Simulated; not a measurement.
# Angle-resolved view of the (111) face of fcc Al (6-atom slab)

Wanted: the bands by layer, the work function or ionisation potential, and valence spectra of the (111) face of fcc Al (6-atom slab).

Measurements to set the runs against:
- Work function, clean Al(111): 4.24 eV (quoted literature experimental value). Quoted in “Microstructure, Corrosion and Mechanical Properties of TiC Particles/Al-5Mg Composite Fillers for Tungsten Arc Welding of 5083 Aluminum Alloy”, 2019, pmc:6766326.

Calculated with an electronic-structure code; DFT, PBEsol, plane-wave PAW, scalar-relativistic; PAW set soft_1.

**1. The structure**

The cell holds 6 atoms: 6 Al. Its edges and angles: a = 2.864 Å, b = 2.864 Å, c = 27.690 Å, α = 90.0°, β = 90.0°, γ = 60.0°. It derives from Al. How the cell was made: stoichiometric; both faces alike. Regions: L1, 1 atom (1 Al); L2, 1 atom (1 Al); L3, 1 atom (1 Al); mid, 1 atom (1 Al); rest, 2 atoms (2 Al). Vacuum lies along c.

**2. Relaxation**

The cut or typed positions aren't at rest, and spectra shift with geometry, so the relaxation comes first. 2 atoms are held to stand for the bulk.

input.yaml

```yaml
crystal:
  lattice:
    - [2.8635066922, 0.0, 0.0]
    - [1.4317533461, 2.4798695393, 0.0]
    - [0.0, 0.0, 27.6902171181]
  atoms:
    - { symbol: Al, position: [0.0, 0.0, 0.7110893] }
    - { symbol: Al, position: [0.333333333, 0.333333333, 0.62665358] }
    - { symbol: Al, position: [0.666666667, 0.666666667, 0.54221786] }
    - { symbol: Al, position: [0.0, 0.0, 0.45778214] }
    - { symbol: Al, position: [0.333333333, 0.333333333, 0.37334642] }
    - { symbol: Al, position: [0.666666667, 0.666666667, 0.2889107] }
kpoints:
  mp_grid: { grid: [12, 12, 1] }
scf:
  occupations: { method: fermi_dirac, width: 0.05 }
  n_extra_bands: 8
hamiltonian:
  xc: pbesol
  pseudopotentials: { kind: paw, paw: { folder: soft_1 }, xc_functional: pbe }
output:
  forces: true
  write_potential: true
  volumetric_format: []
relax:
  f_tol: 0.03
  max_steps: 45
  constraints: [{ sites: [2, 3] }]
```

Run with:

```
dft run input.yaml --threads 8 --pin off --max-ram 22528MiB --backend cpu --events-out ev --progress --plain --runs-dir out
```

Numbers of over 12 decimals in the logs are rounded to 6 here.

Log:

```text
scf.n_extra_bands = 8 over 9 filled bands (N_el = 18.0): the run solves 17 bands
Engine: dft, aarch64-unknown-linux-gnu
Pseudopotentials: kind: paw
Pseudopotential: Al, paw, valence charge 3, recommended cutoff 420 eV (normal), soft_1/Al.paw
Functional definition: PBEsol
  exchange = pbesol_x
  correlation = pbesol_c
Crystal: 6 atoms, lattice volume = 196.632 Å³
Basis set: ecut = 420 eV, 3849 PW (Γ), exchange–correlation on 40×40×384 points (8 copies of the dense FFT grid, shifted against one another)
Bands: 17, of which v1, the nominal top of the filled ones, is band 9 counted from 1 (8 counted from 0)
Symmetry: 12 space group operations
Space group: P-3m1 (ITA 164), of the structure as read, at distance tolerance 5.8e-5 Å
k-points: 19 of 144
Non-local potential: Al, projectors of the file, l = 0: 2, l = 1: 2, l = 2: 1
PAW form: soft (Blöchl's): semilocal exchange-correlation on the pseudo side does not see the compensation charge
PAW frozen core: Al, regenerated for the run's functional, and the local potential with it (the file was generated under x = pbe(κ = 0.804, μ = 0.219515), c = pbe(β = 0.066725))
PAW one-centre angular grid: Al, 110 points (default); XC on 64 Gauss nodes
Initial density: superposition of atomic densities (neutral atoms: chi_scale 0, normalization atom)
Initial wavefunctions: pseudopotential atomic-orbital guess
Functional: x = pbesol(κ = 0.804, μ = 0.123457), c = pbesol(β = 0.046)
SCF iter   1: F=—  HF=-3147.262496 eV  |F-HF|=—  |Δ(HF+E_count)|=         —  Δρ=1.91e-2  dr2=7.66e0  ethr=3.10e-3  ⟨swp⟩=9.9  Hψ=2686  notcnv=0  defer=3
preconditioner: auto → LDOS  [metal: Δε(μ)=0.038 eV  Ē_g=7.488 eV  σ=0.050 eV  W_gap=0.18  n_scr=16 (ndim 8)  ℏωp=11.2 eV  f_vac=0.389  D(μ)=4.02/eV (n_scr^D=16)  β→1.0]
SCF iter   2: F=—  HF=-3146.468470 eV  |F-HF|=—  |Δ(HF+E_count)|=   7.94e-1  Δρ=7.28e-3  dr2=5.42e-1  ethr=3.10e-3  ⟨swp⟩=3.3  Hψ=746  notcnv=0  defer=33
SCF iter   3: F=—  HF=-3146.455589 eV  |F-HF|=—  |Δ(HF+E_count)|=   1.29e-2  Δρ=2.29e-3  dr2=8.24e-2  ethr=3.01e-3  ⟨swp⟩=2.5  Hψ=475  notcnv=0  defer=33
SCF iter   4: F=—  HF=-3146.448172 eV  |F-HF|=—  |Δ(HF+E_count)|=   7.42e-3  Δρ=5.09e-4  dr2=2.14e-3  ethr=4.58e-4  ⟨swp⟩=2.6  Hψ=490  notcnv=0  defer=33
SCF iter   5: F=—  HF=-3146.447850 eV  |F-HF|=—  |Δ(HF+E_count)|=   3.22e-4  Δρ=1.24e-4  dr2=8.57e-5  ethr=1.19e-5  ⟨swp⟩=2.3  Hψ=530  notcnv=0  defer=33
SCF iter   6: F=-3146.447842 eV  HF=-3146.447849 eV  |F-HF|=6.71e-6  |Δ(HF+E_count)|=   1.17e-6  Δρ=3.75e-5  dr2=1.17e-5  ethr=1.25e-7  ⟨swp⟩=12.1  Hψ=2619  notcnv=0
SCF 1 converged in 6 iterations: F = -3146.447842 eV  dr2 = 1.17e-5
  Residual-converged pass: ⟨swp⟩=1.2  Hψ=402  notcnv=0  max |occ|·‖R‖ = 6.6e-9 eV (tolerance 1.0e-8 eV)  dr2=1.17e-5  dr2_onsite=6.01e-8  max |Δocc| = 9.2e-11
  greatest PAW one-centre occupation: 0.468 electrons in one spin orbital (limit 2), on the Al atom at site 5 (counted from 0), in its partial waves of l = 0
relax step   1: F+E_penalty+E_count = -3146.44784238 eV  Δ(F+E_penalty+E_count) = +0.000e0 eV  max|allowed force component| = 1.197e-1 eV/Å  Δτ_max = 0.0000 Å  (6 SCF iters, dr2 threshold 2.25e-5 eV, accepted)
Initial density: handed on by an earlier stage of this run
Initial wavefunctions: those handed on with the density
iter 1 solved again at ethr=6.93e-4 eV; its pass at ethr=3.10e-3 eV (dr2=1.25e-1 eV) is discarded
SCF iter   1: F=—  HF=-3146.464185 eV  |F-HF|=—  |Δ(HF+E_count)|=         —  Δρ=2.34e-3  dr2=1.26e-1  ethr=6.93e-4  ⟨swp⟩=1.4  Hψ=1777  notcnv=0  defer=33
preconditioner: auto → LDOS  [metal: Δε(μ)=0.117 eV  Ē_g=7.275 eV  σ=0.050 eV  W_gap=0.49  n_scr=16 (ndim 8)  ℏωp=11.2 eV  f_vac=0.411  D(μ)=3.54/eV (n_scr^D=14)  β→1.0]
SCF iter   2: F=—  HF=-3146.454797 eV  |F-HF|=—  |Δ(HF+E_count)|=   9.39e-3  Δρ=9.31e-4  dr2=1.44e-2  ethr=6.93e-4  ⟨swp⟩=2.2  Hψ=398  notcnv=0  defer=33
SCF iter   3: F=—  HF=-3146.453898 eV  |F-HF|=—  |Δ(HF+E_count)|=   8.99e-4  Δρ=4.02e-4  dr2=1.96e-3  ethr=8.01e-5  ⟨swp⟩=2.2  Hψ=403  notcnv=0  defer=34
SCF iter   4: F=—  HF=-3146.453725 eV  |F-HF|=—  |Δ(HF+E_count)|=   1.73e-4  Δρ=5.32e-5  dr2=9.04e-6  ethr=1.09e-5  ⟨swp⟩=1.7  Hψ=365  notcnv=0  defer=34
SCF iter   5: F=—  HF=-3146.453773 eV  |F-HF|=—  |Δ(HF+E_count)|=   4.82e-5  Δρ=1.62e-5  dr2=2.11e-6  ethr=5.02e-8  ⟨swp⟩=2.6  Hψ=604  notcnv=0  defer=35
SCF iter   6: F=—  HF=-3146.453773 eV  |F-HF|=—  |Δ(HF+E_count)|=   2.30e-7  Δρ=3.50e-6  dr2=1.00e-7  ethr=1.17e-8  ⟨swp⟩=1.8  Hψ=367  notcnv=0  defer=35
SCF iter   7: F=-3146.453773 eV  HF=-3146.453773 eV  |F-HF|=1.53e-9  |Δ(HF+E_count)|=   3.51e-8  Δρ=7.13e-7  dr2=5.26e-9  ethr=5.56e-10  ⟨swp⟩=9.7  Hψ=1818  notcnv=0
SCF 2 converged in 7 iterations: F = -3146.453773 eV  dr2 = 5.26e-9
relax step   2: F+E_penalty+E_count = -3146.45377306 eV  Δ(F+E_penalty+E_count) = -5.931e-3 eV  max|allowed force component| = 5.422e-2 eV/Å  Δτ_max = 0.0880 Å  (7 SCF iters, accepted)
SCF iter   1: F=—  HF=-3146.456637 eV  |F-HF|=—  |Δ(HF+E_count)|=         —  Δρ=7.09e-4  dr2=1.08e-2  ethr=6.40e-4  ⟨swp⟩=3.3  Hψ=920  notcnv=0  defer=33
preconditioner: auto → LDOS  [metal: Δε(μ)=0.078 eV  Ē_g=7.242 eV  σ=0.050 eV  W_gap=0.35  n_scr=16 (ndim 8)  ℏωp=11.2 eV  f_vac=0.410  D(μ)=3.82/eV (n_scr^D=16)  β→1.0]
SCF iter   2: F=—  HF=-3146.455889 eV  |F-HF|=—  |Δ(HF+E_count)|=   7.49e-4  Δρ=2.97e-4  dr2=1.44e-3  ethr=6.02e-5  ⟨swp⟩=1.5  Hψ=505  notcnv=0  defer=35
SCF iter   3: F=—  HF=-3146.455735 eV  |F-HF|=—  |Δ(HF+E_count)|=   1.54e-4  Δρ=1.24e-4  dr2=2.34e-4  ethr=7.97e-6  ⟨swp⟩=2.4  Hψ=452  notcnv=0  defer=35
SCF iter   4: F=—  HF=-3146.455716 eV  |F-HF|=—  |Δ(HF+E_count)|=   1.85e-5  Δρ=1.85e-5  dr2=2.05e-6  ethr=1.30e-6  ⟨swp⟩=1.6  Hψ=348  notcnv=0  defer=35
SCF iter   5: F=—  HF=-3146.455765 eV  |F-HF|=—  |Δ(HF+E_count)|=   4.85e-5  Δρ=6.85e-6  dr2=5.21e-7  ethr=1.14e-8  ⟨swp⟩=2.1  Hψ=478  notcnv=0  defer=35
SCF iter   6: F=-3146.455765 eV  HF=-3146.455765 eV  |F-HF|=3.14e-8  |Δ(HF+E_count)|=   5.36e-8  Δρ=1.72e-6  dr2=4.69e-8  ethr=5.56e-10  ⟨swp⟩=8.5  Hψ=2018  notcnv=0
SCF 3 converged in 6 iterations: F = -3146.455765 eV  dr2 = 4.69e-8
relax step   3: F+E_penalty+E_count = -3146.45576474 eV  Δ(F+E_penalty+E_count) = -1.992e-3 eV  max|allowed force component| = 5.145e-3 eV/Å  Δτ_max = 0.0275 Å  (6 SCF iters, accepted)
NSCF: frozen V_eff on 19 k-points
the band table was solved once a step of the walk had ended and its energy, with any forces and stress, was formed, with the checks that follow a solve (3162 applications of the Hamiltonian). They found nothing against the state; the energy, forces and stress were not computed again (output.eigenvalues in the input reference)
WARN: The input density's exchange-correlation potential varies sharply where the density is thin. Do not read a vacuum level from v_tot or v_xc, or from such a field of the output density. On a cell that repeats whose density bears no net charge and no dipole along the vacuum's axis use v_es (v_loc + v_h of the components); under efield.dipole_correction with no amplitude use v_es + v_field, which holds any external [...]
SCF converged after 6 iterations
Free energy (F): -3146.455765 eV
Harris-Foulkes:  -3146.455765 eV  (|F-HF|=3.14e-8)
Internal energy: -3146.426630 eV  (E = F + TS)
E sigma→0 (E₀):  -3146.441198 eV
Entropy (-TS):   -0.029134 eV (-4.856 meV/atom)
Fermi energy:    1.861995 eV
--- Per-component energies (eV) ---
  E_band       = -41.101286
  E_kinetic    = 131.872783
  E_local      = -4708.732923  (includes V_loc(G=0)·N_el)
  E_nonlocal   = 60.860291
  E_hartree    = 2334.399203
  E_xc         = -222.294553
  E_vxc        = -173.246188  (∫ρ·V_xc dr)
  E_paw        = -2740.186642  (= ΣΔE_a)
  E_vpaw       = -20.647203  (= ΣTr[D̂ρ^β])
  E_aug_tail   = -0.000017  (compensation charges beyond the density's cutoff)
  E_ewald      = 1997.540393
  E_core_change = 0.114834  (= ΣΔE_core)
  E_smearing   = -0.029134  (= −TS)
  E_closure    = -0.000000  (closes the sum)
  Σ components = -3146.455765   (vs F -3146.455765, Δ=0.00e0)
--- Forces (eV/Å), atoms counted from 1 ---
  atom   1  Al     0.00000000     0.00000000     0.00352788
  atom   2  Al     0.00000000     0.00000000     0.00514464
  atom   3  Al    -0.00000000    -0.00000000    -0.06792492
  atom   4  Al     0.00000000     0.00000000     0.06792492
  atom   5  Al     0.00000000    -0.00000000    -0.00514464
  atom   6  Al    -0.00000000    -0.00000000    -0.00352788
  max |Σ_I F_I| component: 1.43e-17 eV/Å
--- Band table (eV; the first three rows and the last of 19) ---
  k-point 0: bands = [... 5 lower, -3.4031, -1.7050, 0.4201, 2.5263, 4.4112, 5.5809, 6.3945, 6.5446, ... 4 higher]
  k-point 1: bands = [... 5 lower, -3.2397, -1.5491, 0.5758, 2.6791, 4.5633, 5.7425, 6.5535, 6.7037, ... 4 higher]
  k-point 2: bands = [... 5 lower, -2.7519, -1.0823, 1.0386, 3.1254, 4.9876, 6.1868, 6.8545, 7.1125, ... 4 higher]
  k-point 18: bands = [... 5 lower, -0.6836, -0.1055, 0.1098, 0.1098, 0.5745, 1.2732, 1.2732, 2.7452, ... 4 higher]
--- Relaxed structure (3 steps of the walk, 3 accepted, 0 SCFs on fresh bases) ---
  F+E_penalty+E_count = -3146.45576474 eV   max|allowed force component| = 5.145e-3 eV/Å
  atoms:
    - { symbol: Al, position: [-2.7082460794036933e-18, 0, 0.708905] }
    - { symbol: Al, position: [0.333333, 0.333333, 0.624742] }
    - { symbol: Al, position: [0.666667, 0.666667, 0.54221786] }
    - { symbol: Al, position: [0.0, 0.0, 0.457782] }
    - { symbol: Al, position: [0.333333, 0.333333, 0.375258] }
    - { symbol: Al, position: [0.666667, 0.666667, 0.291095] }
```

The job ended after 2 s (8 threads of Arm Neoverse V1, shared host; peak memory 0.57 GiB).

Relaxation path:

| step | energy less that of the first step (eV) | largest force component (eV/Å) |
| --- | --- | --- |
| 1 | 0.0000 | 0.1197 |
| 2 | -0.0059 | 0.0542 |
| 3 | -0.0079 | 0.0051 |

The run keeps the 12 symmetry operations that it works with, so distortions that break them were not tested.

The atoms that moved most (Å):

| atom | dx | dy | dz | length |
| --- | --- | --- | --- | --- |
| Al1 | 0.000 | 0.000 | -0.060 | 0.060 |
| Al6 | 0.000 | 0.000 | 0.060 | 0.060 |
| Al2 | 0.000 | 0.000 | -0.053 | 0.053 |
| Al5 | 0.000 | 0.000 | 0.053 | 0.053 |

Final coordinates:

```xyz
6
Lattice="2.8635 0.0000 0.0000 1.4318 2.4799 0.0000 0.0000 0.0000 27.6902" Properties=species:S:1:pos:R:3
Al    0.0000    0.0000   19.6297
Al    1.4318    0.8266   17.2992
Al    2.8635    1.6532   15.0141
Al    0.0000    0.0000   12.6761
Al    1.4318    0.8266   10.3910
Al    2.8635    1.6532    8.0605
```

Numbers from this step:

```yaml
free_energy: -3146.4558 eV
energy_at_zero_smearing: -3146.4412 eV
smearing_term_ts: 0.02913 eV
fermi_energy: 1.862 eV
symmetry_operations: 12
work_function_upper_face: 4.207 eV
work_function_lower_face: 4.207 eV
```

The relaxation ends 1.3 meV an atom lower, with a largest force component of 0.0051 eV/Å on the free atoms.

(Part 1 of 3 ends here.)

[Logs are printed without paths, hosts, clocks, repeated set-up lines and the standing remarks that a program may print on its own settings, such as how far it seeks lower states.]

[Hosts, paths, dates, database ids (printed as entryN), source tags and the programs' standing remarks are cut or masked in the printed files.]

[Maps of the electrostatic potential energy from the program leave out the sawtooth potential of an applied field or a dipole correction, so their vacuum need not be flat; work functions include it.]
